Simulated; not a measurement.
# Pulling apart: apex to apex contact, between Pd (111) faces with pyramids, part 6 of 7

When does the contact break, and what does it conduct before?

The experiment to be reproduced. The histogram of clean palladium break junctions peaks at about 1.8 G0 for a one-atom contact (Csonka et al., Phys. Rev. Lett. (2004), arXiv:cond-mat/0404538).

DFT PBE, plane waves, PAW; relaxation of a junction, electrodes held but for their tips (the session's first sound run).

So far, conductance of the junction (G₀): step 3 (the open system, displacement 0 Å) 2.15; step 5 (displacement 0.3 Å) 2.04; step 7 (displacement 0.6 Å) 1.51; step 9 (displacement 0.9 Å) 0.724; step 11 (displacement 1.2 Å) 0.338.

### 13. Transmission, displacement 1.5 Å

This step: DFT PBE, plane waves, PAW; transmission of a junction between electrodes.

The transmission is computed for this geometry in the same way.

Contents of input.yaml:

```yaml
crystal:
  lattice:
    - [8.3580021536, 0.0, 0.0]
    - [4.1790010768, 7.2382421899, 0.0]
    - [0.0, 0.0, 24.1617747831]
  atoms:
    - { symbol: Pd, position: [0.722222222, 0.722222222, 0.0] }
    - { symbol: Pd, position: [0.722222222, 0.055555556, 0.0] }
    - { symbol: Pd, position: [0.722222222, 0.388888889, 0.0] }
    - { symbol: Pd, position: [0.055555556, 0.722222222, 0.0] }
    - { symbol: Pd, position: [0.0555555557, 0.0555555557, 0.0] }
    - { symbol: Pd, position: [0.0555555557, 0.3888888887, 0.0] }
    - { symbol: Pd, position: [0.388888889, 0.722222222, 0.0] }
    - { symbol: Pd, position: [0.3888888887, 0.0555555557, 0.0] }
    - { symbol: Pd, position: [0.388888889, 0.388888889, 0.0] }
    - { symbol: Pd, position: [0.8333333333, 0.8333333333, 0.09414706] }
    - { symbol: Pd, position: [0.833333333, 0.166666667, 0.09414706] }
    - { symbol: Pd, position: [0.833333333, 0.5, 0.09414706] }
    - { symbol: Pd, position: [0.166666667, 0.833333333, 0.09414706] }
    - { symbol: Pd, position: [0.1666666667, 0.1666666667, 0.09414706] }
    - { symbol: Pd, position: [0.166666667, 0.5, 0.09414706] }
    - { symbol: Pd, position: [0.5, 0.833333333, 0.09414706] }
    - { symbol: Pd, position: [0.5, 0.166666667, 0.09414706] }
    - { symbol: Pd, position: [0.5, 0.5, 0.09414706] }
    - { symbol: Pd, position: [0.9444444443, 0.9444444443, 0.18829412] }
    - { symbol: Pd, position: [0.944444444, 0.277777778, 0.18829412] }
    - { symbol: Pd, position: [0.9444444443, 0.6111111113, 0.18829412] }
    - { symbol: Pd, position: [0.277777778, 0.944444444, 0.18829412] }
    - { symbol: Pd, position: [0.277777778, 0.277777778, 0.18829412] }
    - { symbol: Pd, position: [0.277777778, 0.611111111, 0.18829412] }
    - { symbol: Pd, position: [0.6111111113, 0.9444444443, 0.18829412] }
    - { symbol: Pd, position: [0.611111111, 0.277777778, 0.18829412] }
    - { symbol: Pd, position: [0.611111111, 0.611111111, 0.18829412] }
    - { symbol: Pd, position: [0.3882302104, 0.3882302104, 0.2770921735] }
    - { symbol: Pd, position: [0.7235395792, 0.3882302104, 0.2770921735] }
    - { symbol: Pd, position: [0.3882302104, 0.7235395792, 0.2770921735] }
    - { symbol: Pd, position: [0.5, 0.5, 0.3613693932] }
    - { symbol: Pd, position: [0.5, 0.5, 0.5444835468] }
    - { symbol: Pd, position: [0.6117697896, 0.6117697896, 0.6287607665] }
    - { symbol: Pd, position: [0.2764604208, 0.6117697896, 0.6287607665] }
    - { symbol: Pd, position: [0.6117697896, 0.2764604208, 0.6287607665] }
    - { symbol: Pd, position: [0.388888889, 0.388888889, 0.71755882] }
    - { symbol: Pd, position: [0.388888889, 0.722222222, 0.71755882] }
    - { symbol: Pd, position: [0.3888888887, 0.0555555557, 0.71755882] }
    - { symbol: Pd, position: [0.722222222, 0.388888889, 0.71755882] }
    - { symbol: Pd, position: [0.722222222, 0.722222222, 0.71755882] }
    - { symbol: Pd, position: [0.722222222, 0.055555556, 0.71755882] }
    - { symbol: Pd, position: [0.0555555557, 0.3888888887, 0.71755882] }
    - { symbol: Pd, position: [0.055555556, 0.722222222, 0.71755882] }
    - { symbol: Pd, position: [0.0555555557, 0.0555555557, 0.71755882] }
    - { symbol: Pd, position: [0.5, 0.5, 0.81170588] }
    - { symbol: Pd, position: [0.5, 0.833333333, 0.81170588] }
    - { symbol: Pd, position: [0.5, 0.166666667, 0.81170588] }
    - { symbol: Pd, position: [0.833333333, 0.5, 0.81170588] }
    - { symbol: Pd, position: [0.8333333333, 0.8333333333, 0.81170588] }
    - { symbol: Pd, position: [0.833333333, 0.166666667, 0.81170588] }
    - { symbol: Pd, position: [0.166666667, 0.5, 0.81170588] }
    - { symbol: Pd, position: [0.166666667, 0.833333333, 0.81170588] }
    - { symbol: Pd, position: [0.1666666667, 0.1666666667, 0.81170588] }
    - { symbol: Pd, position: [0.611111111, 0.611111111, 0.90585294] }
    - { symbol: Pd, position: [0.6111111113, 0.9444444443, 0.90585294] }
    - { symbol: Pd, position: [0.611111111, 0.277777778, 0.90585294] }
    - { symbol: Pd, position: [0.9444444443, 0.6111111113, 0.90585294] }
    - { symbol: Pd, position: [0.9444444443, 0.9444444443, 0.90585294] }
    - { symbol: Pd, position: [0.944444444, 0.277777778, 0.90585294] }
    - { symbol: Pd, position: [0.277777778, 0.611111111, 0.90585294] }
    - { symbol: Pd, position: [0.277777778, 0.944444444, 0.90585294] }
    - { symbol: Pd, position: [0.277777778, 0.277777778, 0.90585294] }
kpoints:
  mp_grid: { grid: [4, 4, 1] }
scf:
  occupations: { method: fermi_dirac, width: 0.1 }
hamiltonian:
  xc: pbe
output:
  transmission:
    leads: [[53, 0]]
    e_range: [-0.42, 0.42]
    de: 0.035
    kmesh: [4, 4]
  write_potential: true
  write_density: true
  volumetric_format: npy
```

Launch:

```bash
dft run input.yaml --threads 16 --pin off --max-ram 61440MiB --backend cuda --events-out ev --progress --plain --runs-dir out --max-vram 78GiB
```

Numbers of over 12 decimals in the logs are rounded to 6 here.

What it wrote:

```text
[...]
Crystal: 62 atoms, lattice volume = 1461.721 Å³
Basis set: ecut = 420 eV, 28389 PW (Γ)
Bands: 670, of which v1, the nominal top of the filled ones, is band 558 counted from 1 (557 counted from 0)
Symmetry: 12 space group operations
[...]
k-points: 4 of 16
[...]
transmission: 156 of 156 steps passed
[...]
SCF converged after 13 iterations
[...]
--- Transmission ---
  basis      : 517 plane waves across, 39 finite elements along
  points     : 4, standing for a mesh of 4 x 4
  on the GPU : 4 of these points
[...]
filled         : 45.2 meV over the level at which it is neutral
    channels       : 1.056250e1 a spin
[...]
junction   : crystal 0 to crystal 0, -0.44 to 21.45 Å
    transmission   : 1.711252e-1 a spin
[...]
resistance     : 4.6682e-2 Ω µm² beyond half of each lead's own
```

Wall time 1.7 min (1 × NVIDIA GB200 with 16 threads of Arm Neoverse V2, shared host); peak memory 6.3 GiB; 16 min of CPU time.

Transmission, one spin against energy, zero at the Fermi level:

```csv
energy (eV),"transmission, one spin"
-0.420,0.0491
-0.385,0.0562
-0.350,0.0651
-0.315,0.0768
-0.245,0.0976
-0.210,0.133
-0.175,0.108
-0.140,0.110
-0.105,0.114
-0.070,0.137
-0.035,0.150
0.000,0.171
0.035,0.171
0.070,0.178
0.105,0.191
0.140,0.200
0.175,0.200
0.210,0.202
0.245,0.202
0.280,0.205
0.315,0.204
0.350,0.203
0.385,0.200
0.420,0.197
```

The conductance is 0.165 G₀. The conductance is 0.49 times that of the last run that gave one. The lead's Hamiltonian steps by 59.1 meV, which the program calls too much for a lead. The largest term of the program's error estimate is 69 %, from band edges of the leads and from resonances.

### 14. Relaxing the junction, displacement 1.9 Å

This step: DFT PBE, plane waves, PAW; relaxation of a junction, electrodes held but for their tips.

The electrodes are moved to a displacement of 1.9 Å, starting from the last relaxed geometry, with the added length put in thirds behind each tip atom and into one gap between the tips; the free atoms then relax.

The cell differs from the one that the last finished run ended in (c 24.162 → 24.562 Å).

Contents of input.yaml:

```yaml
crystal:
  lattice:
    - [8.3580021536, 0.0, 0.0]
    - [4.1790010768, 7.2382421899, 0.0]
    - [0.0, 0.0, 24.5617747831]
  atoms:
    - { symbol: Pd, position: [0.722222222, 0.722222222, 0.0] }
    - { symbol: Pd, position: [0.722222222, 0.055555556, 0.0] }
    - { symbol: Pd, position: [0.722222222, 0.388888889, 0.0] }
    - { symbol: Pd, position: [0.055555556, 0.722222222, 0.0] }
    - { symbol: Pd, position: [0.055555556, 0.055555556, 0.0] }
    - { symbol: Pd, position: [0.055555556, 0.388888889, 0.0] }
    - { symbol: Pd, position: [0.388888889, 0.722222222, 0.0] }
    - { symbol: Pd, position: [0.388888889, 0.055555556, 0.0] }
    - { symbol: Pd, position: [0.388888889, 0.388888889, 0.0] }
    - { symbol: Pd, position: [0.833333333, 0.833333333, 0.092613831] }
    - { symbol: Pd, position: [0.833333333, 0.166666667, 0.092613831] }
    - { symbol: Pd, position: [0.833333333, 0.5, 0.092613831] }
    - { symbol: Pd, position: [0.166666667, 0.833333333, 0.092613831] }
    - { symbol: Pd, position: [0.166666667, 0.166666667, 0.092613831] }
    - { symbol: Pd, position: [0.166666667, 0.5, 0.092613831] }
    - { symbol: Pd, position: [0.5, 0.833333333, 0.092613831] }
    - { symbol: Pd, position: [0.5, 0.166666667, 0.092613831] }
    - { symbol: Pd, position: [0.5, 0.5, 0.092613831] }
    - { symbol: Pd, position: [0.944444444, 0.944444444, 0.185227662] }
    - { symbol: Pd, position: [0.944444444, 0.277777778, 0.185227662] }
    - { symbol: Pd, position: [0.944444444, 0.611111111, 0.185227662] }
    - { symbol: Pd, position: [0.277777778, 0.944444444, 0.185227662] }
    - { symbol: Pd, position: [0.277777778, 0.277777778, 0.185227662] }
    - { symbol: Pd, position: [0.277777778, 0.611111111, 0.185227662] }
    - { symbol: Pd, position: [0.611111111, 0.944444444, 0.185227662] }
    - { symbol: Pd, position: [0.611111111, 0.277777778, 0.185227662] }
    - { symbol: Pd, position: [0.611111111, 0.611111111, 0.185227662] }
    - { symbol: Pd, position: [0.38823021, 0.38823021, 0.272579598] }
    - { symbol: Pd, position: [0.723539579, 0.38823021, 0.272579598] }
    - { symbol: Pd, position: [0.38823021, 0.723539579, 0.272579598] }
    - { symbol: Pd, position: [0.5, 0.5, 0.360912813] }
    - { symbol: Pd, position: [0.5, 0.5, 0.546473356] }
    - { symbol: Pd, position: [0.61176979, 0.61176979, 0.634806571] }
    - { symbol: Pd, position: [0.276460421, 0.61176979, 0.634806571] }
    - { symbol: Pd, position: [0.61176979, 0.276460421, 0.634806571] }
    - { symbol: Pd, position: [0.388888889, 0.388888889, 0.722158507] }
    - { symbol: Pd, position: [0.388888889, 0.722222222, 0.722158507] }
    - { symbol: Pd, position: [0.388888889, 0.055555556, 0.722158507] }
    - { symbol: Pd, position: [0.722222222, 0.388888889, 0.722158507] }
    - { symbol: Pd, position: [0.722222222, 0.722222222, 0.722158507] }
    - { symbol: Pd, position: [0.722222222, 0.055555556, 0.722158507] }
    - { symbol: Pd, position: [0.055555556, 0.388888889, 0.722158507] }
    - { symbol: Pd, position: [0.055555556, 0.722222222, 0.722158507] }
    - { symbol: Pd, position: [0.055555556, 0.055555556, 0.722158507] }
    - { symbol: Pd, position: [0.5, 0.5, 0.814772338] }
    - { symbol: Pd, position: [0.5, 0.833333333, 0.814772338] }
    - { symbol: Pd, position: [0.5, 0.166666667, 0.814772338] }
    - { symbol: Pd, position: [0.833333333, 0.5, 0.814772338] }
    - { symbol: Pd, position: [0.833333333, 0.833333333, 0.814772338] }
    - { symbol: Pd, position: [0.833333333, 0.166666667, 0.814772338] }
    - { symbol: Pd, position: [0.166666667, 0.5, 0.814772338] }
    - { symbol: Pd, position: [0.166666667, 0.833333333, 0.814772338] }
    - { symbol: Pd, position: [0.166666667, 0.166666667, 0.814772338] }
    - { symbol: Pd, position: [0.611111111, 0.611111111, 0.907386169] }
    - { symbol: Pd, position: [0.611111111, 0.944444444, 0.907386169] }
    - { symbol: Pd, position: [0.611111111, 0.277777778, 0.907386169] }
    - { symbol: Pd, position: [0.944444444, 0.611111111, 0.907386169] }
    - { symbol: Pd, position: [0.944444444, 0.944444444, 0.907386169] }
    - { symbol: Pd, position: [0.944444444, 0.277777778, 0.907386169] }
    - { symbol: Pd, position: [0.277777778, 0.611111111, 0.907386169] }
    - { symbol: Pd, position: [0.277777778, 0.944444444, 0.907386169] }
    - { symbol: Pd, position: [0.277777778, 0.277777778, 0.907386169] }
kpoints:
  mp_grid: { grid: [2, 2, 1] }
scf:
  occupations: { method: fermi_dirac, width: 0.1 }
hamiltonian:
  xc: pbe
relax:
  constraints:
    - { sites: [0, 1, 2, 3, 4, 5, 6, 7, 8, 9, 10, 11, 12, 13, 14, 15, 16, 17, 18, 19, 20, 21, 22, 23, 24, 25, 26, 35, 36, 37, 38, 39, 40, 41, 42, 43, 44, 45, 46, 47, 48, 49, 50, 51, 52, 53, 54, 55, 56, 57, 58, 59, 60, 61] }
  f_tol: 0.05
  max_steps: 45
```

What it wrote:

```text
[...]
Crystal: 62 atoms, lattice volume = 1485.920 Å³
Basis set: ecut = 420 eV, 28955 PW (Γ), exchange–correlation on 120×120×360 points (8 copies of the dense FFT grid, shifted against one another)
Bands: 670, of which v1, the nominal top of the filled ones, is band 558 counted from 1 (557 counted from 0)
Symmetry: 12 space group operations
[...]
k-points: 2 of 4
[...]
- { symbol: Pd, position: [0.722222222, 0.388888889, 0.0] }
    - { symbol: Pd, position: [0.055556, 0.722222222, 0.0] }
    - { symbol: Pd, position: [0.055556, 0.055556, 0.0] }
    - { symbol: Pd, position: [0.055556, 0.388889, 0.0] }
    - { symbol: Pd, position: [0.388888889, 0.722222222, 0.0] }
    - { symbol: Pd, position: [0.388889, 0.055556, 0.0] }
[...]
- { symbol: Pd, position: [0.944444, 0.277777778, 0.907386] }
    - { symbol: Pd, position: [0.277778, 0.611111111, 0.907386] }
    - { symbol: Pd, position: [0.277778, 0.944444, 0.907386] }
    - { symbol: Pd, position: [0.277778, 0.277777778, 0.907386] }
[key lines of the parts left out:]
SCF converged after 4 iterations
```

Wall time 3.5 s (1 × NVIDIA GB200 with 16 threads); peak memory 1.6 GiB; 8.1 s of CPU time.

The largest force component on a free atom ends at 0.016 eV/Å, under the limit of 0.05. The apex atoms end 4.84 Å apart.

### 15. Transmission, displacement 1.9 Å

This step: DFT PBE, plane waves, PAW; transmission of a junction between electrodes.

The transmission is computed for this geometry in the same way.

Contents of input.yaml:

```yaml
crystal:
  lattice:
    - [8.3580021536, 0.0, 0.0]
    - [4.1790010768, 7.2382421899, 0.0]
    - [0.0, 0.0, 24.5617747831]
  atoms:
    - { symbol: Pd, position: [0.722222222, 0.722222222, 0.0] }
    - { symbol: Pd, position: [0.722222222, 0.055555556, 0.0] }
    - { symbol: Pd, position: [0.722222222, 0.388888889, 0.0] }
    - { symbol: Pd, position: [0.055555556, 0.722222222, 0.0] }
    - { symbol: Pd, position: [0.0555555557, 0.0555555557, 0.0] }
    - { symbol: Pd, position: [0.0555555557, 0.3888888887, 0.0] }
    - { symbol: Pd, position: [0.388888889, 0.722222222, 0.0] }
    - { symbol: Pd, position: [0.3888888887, 0.0555555557, 0.0] }
    - { symbol: Pd, position: [0.388888889, 0.388888889, 0.0] }
    - { symbol: Pd, position: [0.8333333333, 0.8333333333, 0.092613831] }
    - { symbol: Pd, position: [0.833333333, 0.166666667, 0.092613831] }
    - { symbol: Pd, position: [0.833333333, 0.5, 0.092613831] }
    - { symbol: Pd, position: [0.166666667, 0.833333333, 0.092613831] }
    - { symbol: Pd, position: [0.1666666667, 0.1666666667, 0.092613831] }
    - { symbol: Pd, position: [0.166666667, 0.5, 0.092613831] }
    - { symbol: Pd, position: [0.5, 0.833333333, 0.092613831] }
    - { symbol: Pd, position: [0.5, 0.166666667, 0.092613831] }
    - { symbol: Pd, position: [0.5, 0.5, 0.092613831] }
    - { symbol: Pd, position: [0.9444444443, 0.9444444443, 0.185227662] }
    - { symbol: Pd, position: [0.944444444, 0.277777778, 0.185227662] }
    - { symbol: Pd, position: [0.9444444443, 0.6111111113, 0.185227662] }
    - { symbol: Pd, position: [0.277777778, 0.944444444, 0.185227662] }
    - { symbol: Pd, position: [0.277777778, 0.277777778, 0.185227662] }
    - { symbol: Pd, position: [0.277777778, 0.611111111, 0.185227662] }
    - { symbol: Pd, position: [0.6111111113, 0.9444444443, 0.185227662] }
    - { symbol: Pd, position: [0.611111111, 0.277777778, 0.185227662] }
    - { symbol: Pd, position: [0.611111111, 0.611111111, 0.185227662] }
    - { symbol: Pd, position: [0.3880581024, 0.3880581024, 0.2724624711] }
    - { symbol: Pd, position: [0.7238837953, 0.3880581024, 0.2724624711] }
    - { symbol: Pd, position: [0.3880581024, 0.7238837953, 0.2724624711] }
    - { symbol: Pd, position: [0.5, 0.5, 0.3551092002] }
    - { symbol: Pd, position: [0.5, 0.5, 0.5522769688] }
    - { symbol: Pd, position: [0.6119418976, 0.6119418976, 0.6349236979] }
    - { symbol: Pd, position: [0.2761162047, 0.6119418976, 0.6349236979] }
    - { symbol: Pd, position: [0.6119418976, 0.2761162047, 0.6349236979] }
    - { symbol: Pd, position: [0.388888889, 0.388888889, 0.722158507] }
    - { symbol: Pd, position: [0.388888889, 0.722222222, 0.722158507] }
    - { symbol: Pd, position: [0.3888888887, 0.0555555557, 0.722158507] }
    - { symbol: Pd, position: [0.722222222, 0.388888889, 0.722158507] }
    - { symbol: Pd, position: [0.722222222, 0.722222222, 0.722158507] }
    - { symbol: Pd, position: [0.722222222, 0.055555556, 0.722158507] }
    - { symbol: Pd, position: [0.0555555557, 0.3888888887, 0.722158507] }
    - { symbol: Pd, position: [0.055555556, 0.722222222, 0.722158507] }
    - { symbol: Pd, position: [0.0555555557, 0.0555555557, 0.722158507] }
    - { symbol: Pd, position: [0.5, 0.5, 0.814772338] }
    - { symbol: Pd, position: [0.5, 0.833333333, 0.814772338] }
    - { symbol: Pd, position: [0.5, 0.166666667, 0.814772338] }
    - { symbol: Pd, position: [0.833333333, 0.5, 0.814772338] }
    - { symbol: Pd, position: [0.8333333333, 0.8333333333, 0.814772338] }
    - { symbol: Pd, position: [0.833333333, 0.166666667, 0.814772338] }
    - { symbol: Pd, position: [0.166666667, 0.5, 0.814772338] }
    - { symbol: Pd, position: [0.166666667, 0.833333333, 0.814772338] }
    - { symbol: Pd, position: [0.1666666667, 0.1666666667, 0.814772338] }
    - { symbol: Pd, position: [0.611111111, 0.611111111, 0.907386169] }
    - { symbol: Pd, position: [0.6111111113, 0.9444444443, 0.907386169] }
    - { symbol: Pd, position: [0.611111111, 0.277777778, 0.907386169] }
    - { symbol: Pd, position: [0.9444444443, 0.6111111113, 0.907386169] }
    - { symbol: Pd, position: [0.9444444443, 0.9444444443, 0.907386169] }
    - { symbol: Pd, position: [0.944444444, 0.277777778, 0.907386169] }
    - { symbol: Pd, position: [0.277777778, 0.611111111, 0.907386169] }
    - { symbol: Pd, position: [0.277777778, 0.944444444, 0.907386169] }
    - { symbol: Pd, position: [0.277777778, 0.277777778, 0.907386169] }
kpoints:
  mp_grid: { grid: [4, 4, 1] }
scf:
  occupations: { method: fermi_dirac, width: 0.1 }
hamiltonian:
  xc: pbe
output:
  transmission:
    leads: [[53, 0]]
    e_range: [-0.42, 0.42]
    de: 0.035
    kmesh: [4, 4]
  write_potential: true
  write_density: true
  volumetric_format: npy
```

What it wrote:

```text
[...]
Crystal: 62 atoms, lattice volume = 1485.920 Å³
Basis set: ecut = 420 eV, 28955 PW (Γ)
Bands: 670, of which v1, the nominal top of the filled ones, is band 558 counted from 1 (557 counted from 0)
Symmetry: 12 space group operations
[...]
k-points: 4 of 16
[...]
transmission: 160 of 160 steps passed
[...]
SCF converged after 14 iterations
[...]
--- Transmission ---
  basis      : 517 plane waves across, 40 finite elements along
  points     : 4, standing for a mesh of 4 x 4
  on the GPU : 4 of these points
[...]
filled         : 45.2 meV over the level at which it is neutral
    channels       : 1.056250e1 a spin
[...]
junction   : crystal 0 to crystal 0, -0.44 to 21.85 Å
    transmission   : 6.839166e-2 a spin
[...]
resistance     : 1.1866e-1 Ω µm² beyond half of each lead's own
```

It took 97 s on 1 × NVIDIA GB200 with 16 threads; peak memory 6.5 GiB; 15 min of CPU time.

The conductance is 0.0654 G₀. The conductance is 0.40 times that of the last run that gave one. The lead's Hamiltonian steps by 59.0 meV, which the program calls too much for a lead. The largest term of the program's error estimate is 122 %, from band edges of the leads and from resonances.

(Continued in part 7 of 7.)

[Logs are printed without paths, hosts, clocks, repeated set-up lines and the standing remarks that a program may print on its own settings, such as how far it seeks lower states.]

[Hosts, paths, dates, database ids (printed as entryN), source tags and the programs' standing remarks are cut or masked in the printed files.]
